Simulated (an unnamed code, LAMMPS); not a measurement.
# A ladder of settings on liquid mixture of sulfolane and H2O at 380 K (192 atoms)

One fixed geometry of liquid mixture of sulfolane and H2O at 380 K (192 atoms) is solved on a ladder of settings. A setting counts as converged where the r.m.s. difference of forces stays under 1 % of the r.m.s. force.

Program: the unnamed code. Level of theory: Kohn-Sham DFT, PBE+D4, PAW (set soft_2), plane waves. Results are calculated unless marked as measured.

Report form: the programs' logs are mostly left out.

## 1. Starting point

The cell holds 192 atoms: 28 O, 12 S, 48 C and 104 H. Cell: a = 12.923 Å, b = 12.923 Å, c = 12.923 Å, α = 90.0°, β = 90.0°, γ = 90.0°. 12 sulfolane, 4 H2O placed at random, at 1.17 g/cm³; overlaps pushed apart, then 10 ps at 450 K with MMFF94 bonds, angles, torsions, charges and radii (Halgren, J. Comput. Chem. 17, 490 (1996)) in harmonic and 12-6 forms; SPC/E water (Berendsen, Grigera and Straatsma, J. Phys. Chem. 91, 6269 (1987)). Snapshot after 20 ps at 380 K and fixed volume.

Limits known from the start: The network of contacts between molecules at the start is that of the classical potential that made the cell, and needn't be the one that DFT or experiment would give. The density was typed from a rule of thumb and may lie off the real one at this temperature. Sampling is at Γ alone, for a cell whose shortest periodic width is 13 Å.

## 2. How the cell was made

A classical potential makes the cell.

This step: classical MD, MMFF94 bonds, angles, torsions, charges and radii (Halgren, J. Comput. Chem. 17, 490 (1996)) in harmonic and 12-6 forms; SPC/E water (Berendsen, Grigera and Straatsma, J. Phys. Chem. 91, 6269 (1987)) (LAMMPS 22 Jul 2025 - Update 4).

The input, in.lmp:

```
# liquid mixture of sulfolane and H2O
units real
atom_style full
boundary p p p
bond_style harmonic
angle_style harmonic
dihedral_style opls
improper_style harmonic
special_bonds lj 0 0 0.5 coul 0 0 0.75
read_data data.lmp
neigh_modify delay 0 every 1 check yes one 4000
comm_modify cutoff 12.0
timestep 0.5
thermo_style custom step time temp pe press density
thermo_modify norm yes
# push overlapping molecules apart
pair_style soft 2.6
pair_coeff * * 0.0
variable a equal ramp(1,60)
fix ad all adapt 1 pair soft a * * v_a
velocity all create 450 5276 mom yes dist gaussian
fix lim all nve/limit 0.03
fix lan all langevin 450 450 50 5277 zero yes
thermo 1000
run 3000 post no
unfix ad
pair_style lj/cut/coul/long 9.0
pair_modify mix arithmetic tail yes
pair_coeff 1 1 0.0763 3.0960   # O
pair_coeff 2 2 0.2681 3.4180   # S
pair_coeff 3 3 0.0678 3.3680   # C
pair_coeff 4 4 0.0216 2.5400   # H
pair_coeff 5 5 0.1553 3.1660   # O
pair_coeff 6 6 0.0000 1.0000   # H
# [... 19 lines left out ...]
compute msd all msd com yes
thermo 5000
fix md all nvt temp 380 380 100
run 20000 post no
print "== T380: mean square displacement over the hold $(c_msd[4]:%.2f) A^2"
unfix md
uncompute msd
write_dump all custom T380.dump id type xs ys zs modify sort id
```

Run with:

```sh
$ lmp -in in.lmp -log none -nocite
```

The input also reads data.lmp (atoms, bonds and types; not printed here).

## 3. Plane-wave single point

The first run fixes the reference, at a cutoff of 420 eV.

The input, input.yaml:

```yaml
crystal:
  lattice:
    - [12.92274, 0.0, 0.0]
    - [0.0, 12.92274, 0.0]
    - [0.0, 0.0, 12.92274]
  atoms:
    - { symbol: O, position: [0.10229, 0.99631, 0.90059] }
    - { symbol: S, position: [0.13512, 0.09388, 0.86115] }
    - { symbol: O, position: [0.24497, 0.12217, 0.8707] }
    - { symbol: C, position: [0.0666, 0.19951, 0.90706] }
    - { symbol: C, position: [0.00961, 0.24438, 0.81723] }
    - { symbol: C, position: [0.98734, 0.15613, 0.74626] }
    - { symbol: C, position: [0.08287, 0.09604, 0.7327] }
    - { symbol: H, position: [0.01151, 0.17586, 0.95861] }
    - { symbol: H, position: [0.12118, 0.25545, 0.93651] }
    - { symbol: H, position: [0.06386, 0.29031, 0.7849] }
    - { symbol: H, position: [0.94173, 0.29459, 0.83697] }
    - { symbol: H, position: [0.9459, 0.10299, 0.79977] }
    - { symbol: H, position: [0.94937, 0.18546, 0.67857] }
    - { symbol: H, position: [0.14905, 0.12859, 0.68523] }
    - { symbol: H, position: [0.05992, 0.02286, 0.70976] }
    - { symbol: O, position: [0.52748, 0.92113, 0.24029] }
    - { symbol: S, position: [0.47372, 0.83561, 0.28798] }
    - { symbol: O, position: [0.37357, 0.84875, 0.33506] }
    - { symbol: C, position: [0.55671, 0.77165, 0.38192] }
    - { symbol: C, position: [0.50681, 0.66874, 0.3902] }
    - { symbol: C, position: [0.494, 0.63269, 0.27593] }
    - { symbol: C, position: [0.47087, 0.72402, 0.20988] }
    - { symbol: H, position: [0.63348, 0.76646, 0.34346] }
    - { symbol: H, position: [0.56221, 0.8143, 0.45337] }
    - { symbol: H, position: [0.4276, 0.67063, 0.43119] }
    - { symbol: H, position: [0.56275, 0.62254, 0.4334] }
    - { symbol: H, position: [0.57156, 0.60711, 0.25876] }
    - { symbol: H, position: [0.4424, 0.56637, 0.26796] }
    - { symbol: H, position: [0.38924, 0.72137, 0.18158] }
    - { symbol: H, position: [0.52114, 0.73539, 0.14484] }
    - { symbol: O, position: [0.80645, 0.92335, 0.36208] }
    - { symbol: S, position: [0.80986, 0.03328, 0.37257] }
    [... 154 atom lines left out ...]
    - { symbol: O, position: [0.86334, 0.1884, 0.11509] }
    - { symbol: H, position: [0.86984, 0.17918, 0.19165] }
    - { symbol: H, position: [0.82583, 0.12782, 0.08491] }
    - { symbol: O, position: [0.06362, 0.43747, 0.62065] }
    - { symbol: H, position: [0.98798, 0.4214, 0.6235] }
    - { symbol: H, position: [0.09167, 0.4424, 0.6926] }
kpoints:
  mp_grid: { grid: [1, 1, 1] }
hamiltonian:
  xc: pbe
  dispersion: d4
scf:
  occupations: { method: fixed }
output:
  forces: true
  stress: true
  populations: true
  dos:
    method: { smearing: { sigma: 0.1 } }
    de: 0.1
    projected: { site_lists: { C: [C], H: [H], O: [O], S: [S] } }
  eigenvalues: true
  write_density: true
  write_potential: true
  volumetric_format: npy
  elf: true
```

Run with:

```sh
$ dft run input.yaml --threads 8 --pin off --max-ram 15872MiB --backend cpu --events-out ev --progress --plain --runs-dir out
```

It took 17 s on 8 threads of Intel Xeon Platinum 8375C at 2.90GHz (Ice Lake), shared host; peak memory 3.1 GiB; 2 min of CPU time.

The program notes that the exchange-correlation potential is rough where the density is thin.

The run gave:

- free energy: -40410.9330 eV
- free energy per atom: -210.4736 eV/atom
- SCF cycles: 11
- pressure: 3.031 GPa
- r.m.s. force component: 0.982 eV/Å
- longest force: 4.321 eV/Å
- Fermi energy: -0.6047 eV
- gap (highest filled to lowest empty level): 4.677 eV
- spilling of the projection: 0.01812

The r.m.s. force component of 0.98 eV/Å and the pressure of 3.0 GPa set the scale for the differences below.

## 4. Cutoff 500 eV

A higher cutoff tests whether the basis of the reference is converged. It goes from 420 to 500 eV.

input.yaml: that of step 3 with these lines changed.

```diff
@@ -23,5 +23,3 @@
   eigenvalues: true
-  write_density: true
-  write_potential: true
-  volumetric_format: npy
-  elf: true
+basis:
+  ecutwfc: "500 eV"
```

The job ended after 20 s (8 threads; peak memory 3.8 GiB; 2.4 min of CPU time).

Forces differ from the reference by 4.4 meV/Å r.m.s., 0.45 % of their size, within a tolerance of 1 %; the energy by -2.7 meV/atom.

## 5. RPW86 exchange with PBE correlation+rVV10

The model changes to rPW86 exchange with PBE correlation+rVV10: the semilocal functional is swapped along with the treatment of dispersion, so the differences belong to both.

This step: Kohn-Sham DFT, rPW86 exchange with PBE correlation+rVV10, PAW (set soft_2), plane waves (unnamed code).

input.yaml, the sections that differ from step 4:

```yaml
hamiltonian:
  xc: { exchange: rpw86, correlation: pbe }
  dispersion: rvv10
output:
  forces: true
  stress: true
  populations: intrinsic
  dos:
    method: { smearing: { sigma: 0.1 } }
    de: 0.1
    projected: { site_lists: { C: [C], H: [H], O: [O], S: [S] } }
  eigenvalues: true
# crystal, kpoints, scf: as in step 4
# basis: removed
```

It took 27 s on 8 threads; peak memory 3.7 GiB.

Keys that differ from the reference: hamiltonian.dispersion = "rvv10", hamiltonian.xc removed, hamiltonian.xc.correlation = "pbe" and hamiltonian.xc.exchange = "rpw86".

Forces differ from the reference by 104 meV/Å r.m.s., 11 % of their size; the pressure by +0.60 GPa and the gap by -0.25 eV. It took 27 s and 11 cycles; the reference's time can't be set against it, since the two runs asked for unlike analyses.

## 6. Functional PBEsol+D4

PBEsol restores the gradient expansion of exchange for slowly varying densities and usually gives shorter bonds in solids than PBE. Besides, the parameters of the dispersion term change with the functional.

This step: Kohn-Sham DFT, PBEsol+D4, PAW (set soft_2), plane waves (unnamed code).

input.yaml, the sections that differ from step 5:

```yaml
hamiltonian:
  xc: pbesol
  dispersion: d4
output:
  forces: true
  stress: true
  populations: true
  dos:
    method: { smearing: { sigma: 0.15 } }
    de: 0.1
    projected: { site_lists: { C: [C], H: [H], O: [O], S: [S] } }
  eigenvalues: true
# crystal, kpoints, scf: as in step 5
```

Run time: 17 s. Hardware: 8 threads; peak memory 3.1 GiB; 2 min of CPU time.

Forces differ from the reference by 135 meV/Å r.m.s., 14 % of their size; the pressure by -0.62 GPa and the gap by +0.053 eV.

## 7. Spin polarised

Spin is switched on, but no starting moments are typed.

This step: Kohn-Sham DFT, PBE+D4, PAW (set soft_2), plane waves (unnamed code).

input.yaml: that of step 6 with these lines changed.

```diff
@@ -10,3 +10,3 @@
 hamiltonian:
-  xc: pbesol
+  xc: pbe
   dispersion: d4
@@ -14,2 +14,3 @@
   occupations: { method: fixed }
+  lower_state_search: "off"
 output:
@@ -23 +24,3 @@
   eigenvalues: true
+magnetization:
+  spin_polarized: true
```

Run time: 20 s. Hardware: 8 threads; peak memory 3.5 GiB.

The program notes that spin was on with no starting moments.

Keys that differ from the reference: magnetization.spin_polarized = true and scf.lower_state_search = "off".

Forces differ from the reference by 0.016 meV/Å r.m.s., 0.0016 % of their size. The run ended on the unpolarised solution; from a start without moments that doesn't show that none is preferred.

Read from the output:

* free energy: -40410.9330 eV
* free energy per atom: -210.4736 eV/atom
* SCF cycles: 13
* pressure: 3.031 GPa
* r.m.s. force component: 0.982 eV/Å
* longest force: 4.321 eV/Å
* Fermi energy: -0.6047 eV
* gap (highest filled to lowest empty level): 4.677 eV
* spilling of the projection: 0.01812

Length of the force by element and coordination:

```csv
element,coordination,atoms,mean length of the force (eV/Å),spread,least,most
C,all,48,2.15,0.917,0.754,3.78
H,all,104,1.14,0.620,0.219,3.87
O,all,28,1.20,0.680,0.225,2.83
O,1,24,1.33,0.654,0.322,2.83
O,2,4,0.459,0.144,0.225,0.596
S,all,12,2.05,1.10,0.771,4.32
```

Löwdin charges by element and coordination (they lack the spilled electrons, 0.051 e an atom on average):

```csv
element,coordination,atoms,mean charge (e),spread,least,most
C,all,48,-0.371,0.105,-0.532,-0.247
H,all,104,0.223,0.0509,0.160,0.403
O,all,28,-0.749,0.0145,-0.771,-0.717
O,1,24,-0.750,0.0144,-0.771,-0.717
O,2,4,-0.743,0.014,-0.767,-0.731
S,all,12,2.10,0.0297,2.06,2.16
```

States in the cell by windows of 1 eV, zero at the Fermi level; the larger projections on atomic orbitals stand beside the total:

```csv
from (eV),to (eV),total up,total down,C p,O p,H s,S p,C s
-14,-13,4.4,4.4,0.9,0.1,1.8,0.9,5.0
-13,-12,10.2,10.2,2.6,0.2,4.0,1.9,10.3
-12,-11,9.4,9.4,3.5,0.4,2.7,1.6,6.3
-11,-10,0.0,0.0,0.0,0.0,0.0,0.0,0.0
-10,-9,6.2,6.2,3.9,0.4,3.0,1.2,3.4
-9,-8,17.6,17.6,10.1,2.9,7.9,1.6,7.5
-8,-7,6.4,6.4,5.7,2.3,2.1,1.3,0.2
-7,-6,22.6,22.6,18.6,10.2,7.4,4.2,0.5
-6,-5,26.7,26.7,21.3,13.0,9.3,5.3,1.0
-5,-4,21.2,21.2,16.3,12.1,6.6,4.5,0.7
-4,-3,25.2,25.2,29.7,6.7,12.0,0.4,0.5
-3,-2,32.3,32.3,27.4,22.2,12.2,0.3,0.4
-2,-1,32.7,32.7,10.6,46.8,5.0,0.5,0.3
-1,0,12.5,12.5,5.8,16.9,1.1,0.1,0.3
0,1,0.7,0.7,0.0,1.3,0.0,0.0,0.0
1,4,0.0,0.0,0.0,0.0,0.0,0.0,0.0
4,5,2.8,2.8,0.6,0.4,1.8,0.4,0.7
```

With fixed occupations the program's Fermi level is the highest filled level; weight inside the gap is the broadening of levels at its edges.

Between -24 and -14 eV lie 80 more states.

The levels nearest the highest filled one (over half full), pooled over k-points and spins:

```csv
level less the highest filled one (eV),occupation
-0.394,1
-0.394,1
-0.369,1
-0.369,1
0,1
0,1
4.68,0
4.68,0
4.86,0
4.86,0
4.96,0
4.96,0
```

## 8. Own harder PAW set (930 eV)

The potentials are swapped, which tests an error that a higher cutoff doesn't remove. Both sets freeze the same number of core electrons. Besides, the cutoff goes from 420 to 930 eV.

This step: Kohn-Sham DFT, PBE+D4, PAW (dft set), plane waves (unnamed code).

input.yaml, the sections that differ from step 7:

```yaml
hamiltonian:
  xc: pbe
  dispersion: d4
  pseudopotentials: { kind: paw, source: dft }
scf:
  occupations: { method: fixed }
output:
  forces: true
  stress: true
  populations: intrinsic
  dos:
    method: { smearing: { sigma: 0.15 } }
    de: 0.1
    projected: { site_lists: { C: [C], H: [H], O: [O], S: [S] } }
  eigenvalues: true
# crystal, kpoints: as in step 7
# magnetization: removed
```

The job ended after 58 s (8 threads; peak memory 9.2 GiB; 7.1 min of CPU time).

Keys that differ from the reference: hamiltonian.pseudopotentials.kind = "paw" and hamiltonian.pseudopotentials.source = "dft".

Forces differ from the reference by 5.8 meV/Å r.m.s., 0.60 % of their size. It took 58 s and 13 cycles; the reference's time can't be set against it, since the two runs asked for unlike analyses.

## 9. Support functions low

The cell is solved in localised support functions.

This step: Kohn-Sham DFT, PBE+D4, PAW (set soft_2), localised support functions (low) (unnamed code).

input.yaml, the sections that differ from step 8:

```yaml
hamiltonian:
  xc: pbe
  dispersion: d4
scf:
  occupations: { method: fixed }
  eigensolver: { kind: { support_functions: { accuracy: low } } }
  max_iter: 150
output:
  forces: true
  stress: true
  populations: true
  dos:
    method: { smearing: { sigma: 0.15 } }
    de: 0.1
    projected: { site_lists: { C: [C], H: [H], O: [O], S: [S] } }
  eigenvalues: true
# crystal, kpoints: as in step 8
```

Run time: 81 s. Hardware: 8 threads; peak memory 3.7 GiB.

The program notes that the band table was not solved further than the SCF left it and it switched symmetry off.

Keys that differ from the reference: support_functions.accuracy = "low" and scf.max_iter = 150.

Forces differ from the reference by 6.1 meV/Å r.m.s., 0.62 % of their size, within a tolerance of 1 %; the energy by -3.9 meV/atom and the pressure by -0.029 GPa. It took 81 s and 13 cycles; the reference's time can't be set against it, since the two runs asked for unlike analyses.

## 10. With basis.xc_grid = 3

Changed here: basis.xc_grid = 3.

This step: Kohn-Sham DFT, PBE+D4, PAW (set soft_2), plane waves (unnamed code).

input.yaml: that of step 9 with these lines changed.

```diff
@@ -14,4 +14,2 @@
   occupations: { method: fixed }
-  eigensolver: { kind: { support_functions: { accuracy: low } } }
-  max_iter: 150
 output:
@@ -25 +23,3 @@
   eigenvalues: true
+basis:
+  xc_grid: 3
```

Wall time 17 s (8 threads); peak memory 3.5 GiB.

Forces differ from the reference by 0.003 meV/Å r.m.s., 3.0e-4 % of their size.

## 11. The ladder side by side

Differences are against the plane-wave reference (Kohn-Sham DFT, PBE+D4, PAW (set soft_2), plane waves), whose r.m.s. force component is 0.982 eV/Å. Energies are set beside the reference only for runs with its functional, potentials and electron count. The program adds a Pulay correction for the finite basis to its stress, so pressure follows the cutoff otherwise than in a code without one. Times are for 8 threads of Intel Xeon Platinum 8375C at 2.90GHz (Ice Lake), shared host. The reference's time includes ELF and grids, which some other runs skip.

```csv
run,"Δ force, r.m.s. (meV/Å)",share of r.m.s. force (%),Δ energy (meV/atom),Δ pressure (GPa),Δ gap (eV),cycles,time,host memory (GiB)
reference,-,-,-,-,-,11,17 s,3.1
cutoff 500 eV,4.40,0.448,-2.68,-0.0164,6.0e-4,11,20 s,3.8
rPW86 exchange with PBE correlation+rVV10,104,10.6,-,0.600,-0.246,11,27 s,3.7
functional PBEsol+D4,135,13.7,-,-0.615,0.0534,11,17 s,3.1
spin polarised §,0.016,0.0016,0,0,0,13,20 s,3.5
own harder PAW set (930 eV),5.85,0.595,-,-0.0164,9.0e-4,13,58 s,9.2
support functions low,6.1,0.621,-3.94,-0.029,-0.0022,13,81 s,3.7
basis.xc_grid = 3,0.003,3.0e-4,-0.0029,0,0,11,17 s,3.5
```

§ No starting moments were typed, so this run doesn't test for magnetism.

(Continued in part 2 of 2.)

[Logs are printed without paths, hosts, clocks, repeated set-up lines and the standing remarks that a program may print on its own settings, such as how far it seeks lower states.]

[Hosts, paths, dates, database ids (printed as entryN), source tags and the programs' standing remarks are cut or masked in the printed files.]

[The MMFF94 radii named for the starting cell were scaled by 0.96; in molecules described by MMFF94, hydrogen bound to N, O or S took a small fixed 12-6 site in their place.]
